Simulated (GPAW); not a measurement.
# The (100) face of bcc Na (8-atom slab): surface electronic structure, part 2 of 2

Aim: the bands that angle-resolved photoemission would see on the (100) face of bcc Na (8-atom slab), and the vacuum level.

GPAW 26.7.0; DFT, PBEsol, PAW datasets of GPAW, plane waves, scalar-relativistic.

So far, work function, upper face (eV): step 3 (relaxation) 2.66; step 4 (bands by layer) 2.64.

### 5. Before relaxation

The unrelaxed cell shows how much of the result comes from relaxation.

Contents of run.py:

```python
import json
import numpy as np
from ase import Atoms
from ase.parallel import paropen
from gpaw import GPAW, PW, FermiDirac, Mixer, MixerDif, setup_paths

setup_paths.insert(0, '.')
atoms = Atoms(['Na', 'Na', 'Na', 'Na', 'Na', 'Na', 'Na', 'Na'],
              cell=[[4.282, 0.0, 0.0], [0.0, 4.282, 0.0], [0.0, 0.0, 27.987]],
              scaled_positions=[[1.0, 1.0, 0.767749], [0.5, 0.5, 0.69125], [1.0, 1.0, 0.61475], [0.5, 0.5, 0.53825], [1.0, 1.0, 0.46175], [0.5, 0.5, 0.38525], [1.0, 1.0, 0.30875], [0.5, 0.5, 0.232251]],
              pbc=(True, True, True))
params = dict(mode=PW(420),
              xc='PBEsol',
              kpts={'size': (10, 10, 1), 'gamma': True},
              occupations=FermiDirac(0.05),
              nbands=-18,
              maxiter=200,
              txt='gs.txt',
              mixer=Mixer(0.05, 8, 80))
atoms.calc = calc = GPAW(**params)
atoms.get_potential_energy()
ef = calc.get_fermi_level()
nk, ns = len(calc.get_ibz_k_points()), calc.get_number_of_spins()
out = dict(free=atoms.get_potential_energy(force_consistent=True), ef=ef, nel=calc.get_number_of_electrons(), cell=atoms.cell[:], frac=atoms.get_scaled_positions(wrap=False),
           eig=[[calc.get_eigenvalues(k, s) for k in range(nk)] for s in range(ns)], forces=atoms.get_forces(apply_constraint=False))
out['v'] = calc.get_electrostatic_potential().mean(axis=(0, 1))
out['site_potential'] = calc.get_atomic_electrostatic_potentials()
dos = calc.dos(shift_fermi_level=False)
e = ef + np.arange(-30, 12, 0.05)
out['e'], out['dos'] = e - ef, dos.raw_dos(e, width=0.15)
kpts = [[0.5, 0.5, 0.0], [0.475, 0.475, 0.0], [0.45, 0.45, 0.0], [0.425, 0.425, 0.0], ..., [0.5, 0.464286, 0.0]]  # list cut here
bands = calc.fixed_density(kpts=kpts, symmetry='off', txt='bands.txt', convergence={'bands': -4})
out['band_e'] = [[bands.get_eigenvalues(k, s) for k in range(len(kpts))] for s in range(ns)]
bands.write('bands.gpw', mode='all')
with paropen('out.json', 'w') as f:
    json.dump(out, f, default=lambda a: a.tolist())
```

Started as:

```console
> gpaw-setup -f PBEsol Na > setup.log
> OMP_NUM_THREADS=1 mpirun -n 4 gpaw python run.py > run.log
```

The job ended after 2.8 min (4 MPI ranks of Intel Xeon Platinum 8259CL at 2.50GHz (Skylake/Cascade Lake), shared host; 11 min of CPU time).

This step gave:

| Item | Value |
| --- | --- |
| Fermi energy | -0.9071 eV |
| work function, upper face | 2.631 eV |
| work function, lower face | 2.631 eV |
| DOS at the Fermi level | 4.51 states/eV/cell |

A(k,E), total over k along the path and E. Zero: Fermi level.

Values in eV⁻¹, 12 rows by 16 columns, each cell a mean:
```
4.90 4.66 3.68 4.35 4.02 1.66 1.07 1.48 3.01 2.68 2.24 2.31 2.30 2.79 5.55 4.85
6.81 5.10 4.74 3.30 1.62 1.31 1.35 1.34 2.13 2.67 2.32 2.25 2.25 2.34 3.60 6.86
4.83 3.39 2.14 1.42 1.27 1.18 1.13 1.16 1.34 2.59 2.62 2.55 2.50 2.76 3.50 4.85
0.92 2.09 1.56 1.32 1.19 1.17 1.13 1.15 1.20 1.51 3.05 3.11 3.29 3.97 3.09 0.87
0.21 0.81 1.94 1.55 1.29 1.27 1.21 1.24 1.29 1.47 2.26 3.40 2.90 1.44 0.40 0.20
0.10 0.15 0.70 1.87 1.74 1.54 1.54 1.55 1.60 1.96 1.22 0.42 0.31 0.20 0.13 0.10
0.06 0.07 0.12 0.38 1.29 1.83 1.94 1.90 1.58 0.66 0.18 0.12 0.11 0.09 0.07 0.06
0.04 0.05 0.06 0.09 0.15 0.28 0.39 0.33 0.19 0.11 0.07 0.06 0.06 0.05 0.04 0.04
0.03 0.03 0.04 0.05 0.06 0.07 0.08 0.08 0.07 0.05 0.04 0.04 0.04 0.03 0.03 0.03
0.02 0.02 0.03 0.03 0.03 0.04 0.04 0.04 0.04 0.03 0.03 0.03 0.03 0.03 0.02 0.02
0.02 0.02 0.02 0.02 0.02 0.02 0.02 0.02 0.02 0.02 0.02 0.02 0.02 0.02 0.02 0.02
0.01 0.01 0.02 0.02 0.02 0.02 0.02 0.02 0.02 0.02 0.02 0.02 0.01 0.02 0.01 0.01
```
Columns: k along the path (Å⁻¹) from 0 to 2.50; rows upwards: E (eV) from -7.7 to 3.07.

Peaks of A(k,E) at the labelled points: for each region the eleven nearest the zero at most, each over 6 % of that point's highest, and the highest may be left out; weight and spread sum the levels within three half widths or 0.3 eV, so near peaks share levels. Peaks of the spectral function, the first 40 of 60 rows:

```
point  weight on  E (eV)  A (1/eV)  weight near the peak  rms spread of levels (eV)
    M      total    1.26     8.042                    10                      0.281
    M      total    1.54      9.04                    10                      0.322
    M      total     2.1      7.14                    10                      0.409
    M      total    2.64     5.189                     8                      0.373
    M      total    2.96     4.556                     4                      0.179
    M        top    1.16     1.764                 2.301                      0.263
    M        top    1.56     2.473                 2.599                      0.324
    M        top     2.1     1.906                  2.89                       0.42
    M        top    2.64     1.529                 2.227                      0.368
    M        top    2.96     1.268                 1.172                      0.179
    M     middle    0.86     2.656                 2.729                      0.205
    M     middle    1.26     3.236                 3.809                      0.288
    M     middle    1.52     2.924                 3.454                      0.328
    M     middle     2.1     2.719                 3.246                       0.38
    M     middle    2.62     1.565                 2.654                      0.358
    M     middle    2.94     1.226                 1.051                      0.179
    Γ      total      -3     2.281                     2                       0.15
    Γ      total   -2.78     2.389                     3                      0.334
    Γ      total   -2.24     2.079                     2                      0.255
    Γ      total   -1.56     1.928                     1                          0
    Γ      total   -0.76      1.86                     1                          0
    Γ      total    0.12     1.847                     1                          0
    Γ      total    0.98     1.847                     1                          0
    Γ      total    1.88     2.034                     2                      0.221
    Γ      total     2.3     2.024                     2                      0.221
    Γ        top   -2.76     0.626                 0.743                      0.312
    Γ        top   -2.24     0.637                 0.622                      0.255
    Γ        top   -1.56     0.514                 0.262                          0
    Γ        top   -0.76     0.528                 0.283                          0
    Γ        top    0.12     0.612                 0.339                          0
    Γ        top    0.96     0.579                 0.318                          0
    Γ        top    1.88     0.583                 0.474                      0.211
    Γ        top    2.28     0.393                 0.474                      0.211
    Γ     middle   -3.04     1.084                 0.777                      0.128
    Γ     middle   -2.24     0.687                 0.519                      0.244
    Γ     middle   -1.56     0.694                 0.374                          0
    Γ     middle   -0.76     0.456                 0.234                          0
    Γ     middle    0.12     0.501                 0.276                          0
    Γ     middle    0.96     0.428                 0.233                          0
    Γ     middle    1.88     0.375                 0.307                      0.215
```

The planar mean, electrostatic potential oscillates, so the rows of the table below give means over windows of 2.18 Å about each position, cut where the curve ends. Its maxima inside the range that stand out by 2 % of the span (Å: eV): 7.6: 0.970, 9.7: 0.935, 11.8: 0.961, 14.0: 0.991, 16.2: 0.961, 18.2: 0.935, 20.4: 0.970. Its minima: 6.5: -1.64, 8.6: -1.46, 10.8: -1.47, 13.0: -1.46, 15.0: -1.46, 17.2: -1.47, 19.4: -1.46, 21.5: -1.64.

From the Fermi level. The planar mean, electrostatic potential by z; means over each step:

z (Å), planar mean, electrostatic potential (eV) and a bar from the least value:
```
     1.09       2.63 ##############################
     3.27       2.58 #############################
     5.45       0.94 ############
     7.63      -0.14 
     9.81      -0.13 
    11.99      -0.11 #
    14.17      -0.09 #
    16.35      -0.11 #
    18.53      -0.12 
    20.71      -0.16 
    22.89       1.56 ###################
    25.07       2.60 ##############################
    27.25       2.63 ##############################
```

The DOS by E, zero at the Fermi level; read off at these points:

| E (eV) | DOS (states/eV/cell) |
| --- | --- |
| -4.35 | 0 |
| -4.15 | 0 |
| -3.95 | 0 |
| -3.75 | 0 |
| -3.55 | 0 |
| -3.35 | 0.002 |
| -3.15 | 0.128 |
| -2.95 | 0.644 |
| -2.75 | 1.16 |
| -2.55 | 1.32 |
| -2.35 | 1.83 |
| -2.15 | 1.95 |
| -1.95 | 2.44 |
| -1.75 | 2.09 |
| -1.55 | 2.84 |
| -1.35 | 3.20 |
| -1.15 | 2.70 |
| -0.95 | 3.13 |
| -0.75 | 4.12 |
| -0.65 | 4.30 |
| -0.45 | 2.96 |
| -0.25 | 3.95 |
| -0.05 | 4.60 |
| 0.15 | 4.18 |
| 0.35 | 4.27 |
| 0.55 | 5.68 |
| 0.75 | 4.38 |
| 0.95 | 4.99 |
| 1.15 | 5.39 |
| 1.35 | 6.20 |
| 1.55 | 5.07 |
| 1.75 | 5.26 |
| 1.95 | 5.42 |
| 2.15 | 7.09 |
| 2.35 | 7.31 |
| 2.45 | 7.31 |
| 2.55 | 6.40 |
| 2.75 | 6.64 |
| 2.95 | 6.77 |
| 3.15 | 7.93 |

Side by side:

```csv
quantity,this run,base run,difference
"work function, upper face (eV)",2.6305,2.6392,-0.00870
"work function, lower face (eV)",2.6305,2.6392,-0.00870
DOS at the Fermi level (states/eV/cell),4.51,4.442,0.0680
```

### 6. Other settings

This step: DFT, PBEsol, PAW datasets of GPAW, plane waves, scalar-relativistic; changed: PW cutoff = 250, kpts = [13, 13, 1] (GPAW 26.7.0).

Other settings are tried.

Contents of run.py:

```python
import json
import numpy as np
from ase import Atoms
from ase.parallel import paropen
from gpaw import GPAW, PW, FermiDirac, Mixer, MixerDif, setup_paths

setup_paths.insert(0, '.')
atoms = Atoms(['Na', 'Na', 'Na', 'Na', 'Na', 'Na', 'Na', 'Na'],
              cell=[[4.282, 0.0, 0.0], [0.0, 4.282, 0.0], [0.0, 0.0, 27.987]],
              scaled_positions=[[1.0, 1.0, 0.763994], [0.5, 0.5, 0.691186], [1.0, 1.0, 0.616213], [0.5, 0.5, 0.53825], [1.0, 1.0, 0.46175], [0.5, 0.5, 0.383785], [1.0, 1.0, 0.308812], [0.5, 0.5, 0.236007]],
              pbc=(True, True, True))
params = dict(mode=PW(250),
              xc='PBEsol',
              kpts={'size': (13, 13, 1), 'gamma': True},
              occupations=FermiDirac(0.05),
              nbands=-18,
              maxiter=200,
              txt='gs.txt',
              mixer=Mixer(0.05, 8, 80))
atoms.calc = calc = GPAW(**params)
atoms.get_potential_energy()
ef = calc.get_fermi_level()
nk, ns = len(calc.get_ibz_k_points()), calc.get_number_of_spins()
out = dict(free=atoms.get_potential_energy(force_consistent=True), ef=ef, nel=calc.get_number_of_electrons(), cell=atoms.cell[:], frac=atoms.get_scaled_positions(wrap=False),
           eig=[[calc.get_eigenvalues(k, s) for k in range(nk)] for s in range(ns)], forces=atoms.get_forces(apply_constraint=False))
out['v'] = calc.get_electrostatic_potential().mean(axis=(0, 1))
dos = calc.dos(shift_fermi_level=False)
e = ef + np.arange(-30, 12, 0.05)
out['e'], out['dos'] = e - ef, dos.raw_dos(e, width=0.15)
with paropen('out.json', 'w') as f:
    json.dump(out, f, default=lambda a: a.tolist())
```

The job ended after 35 s (4 MPI ranks).

The run finished with changed settings (PW cutoff = 250 and kpts = [13, 13, 1]); it serves as a test.

The two runs compared:

```
                               quantity  this run  sound run  difference
                       free energy (eV)   -10.180    -10.712       0.532
                      Fermi energy (eV)  -0.88286   -0.91159      0.0287
         work function, upper face (eV)     2.621     2.6392     -0.0182
         work function, lower face (eV)     2.621     2.6392     -0.0182
DOS at the Fermi level (states/eV/cell)     3.892      4.442      -0.550
```

One result that differs is the free energy, -10.2 eV against -10.7 eV.

### 7. Results

| Quantity | Value |
| --- | --- |
| work function | 2.64 eV |

The Fermi level of the (100) face of bcc Na (8-atom slab) lies 2.64 eV below the vacuum. No level with weight over 0.3 between −3.0 and 3.0 eV at the labelled points has over 36 % of its weight in the top region and under 6 % in the middle, the test used here for a surface state; levels near these limits can still be surface states of a thicker slab. With the starting positions, the work function stays within 0.02 eV. Small or evenly spaced maxima in the DOS and spectra can be ripples of the k-mesh or the slab's few quantum-well levels.

[Logs are printed without paths, hosts, clocks, repeated set-up lines and the standing remarks that a program may print on its own settings, such as how far it seeks lower states.]

[Hosts, paths, dates, database ids (printed as entryN), source tags and the programs' standing remarks are cut or masked in the printed files.]

[Maps of the electrostatic potential energy from the unnamed code leave out the sawtooth potential of an applied field or a dipole correction, so their vacuum need not be flat; work functions include it.]
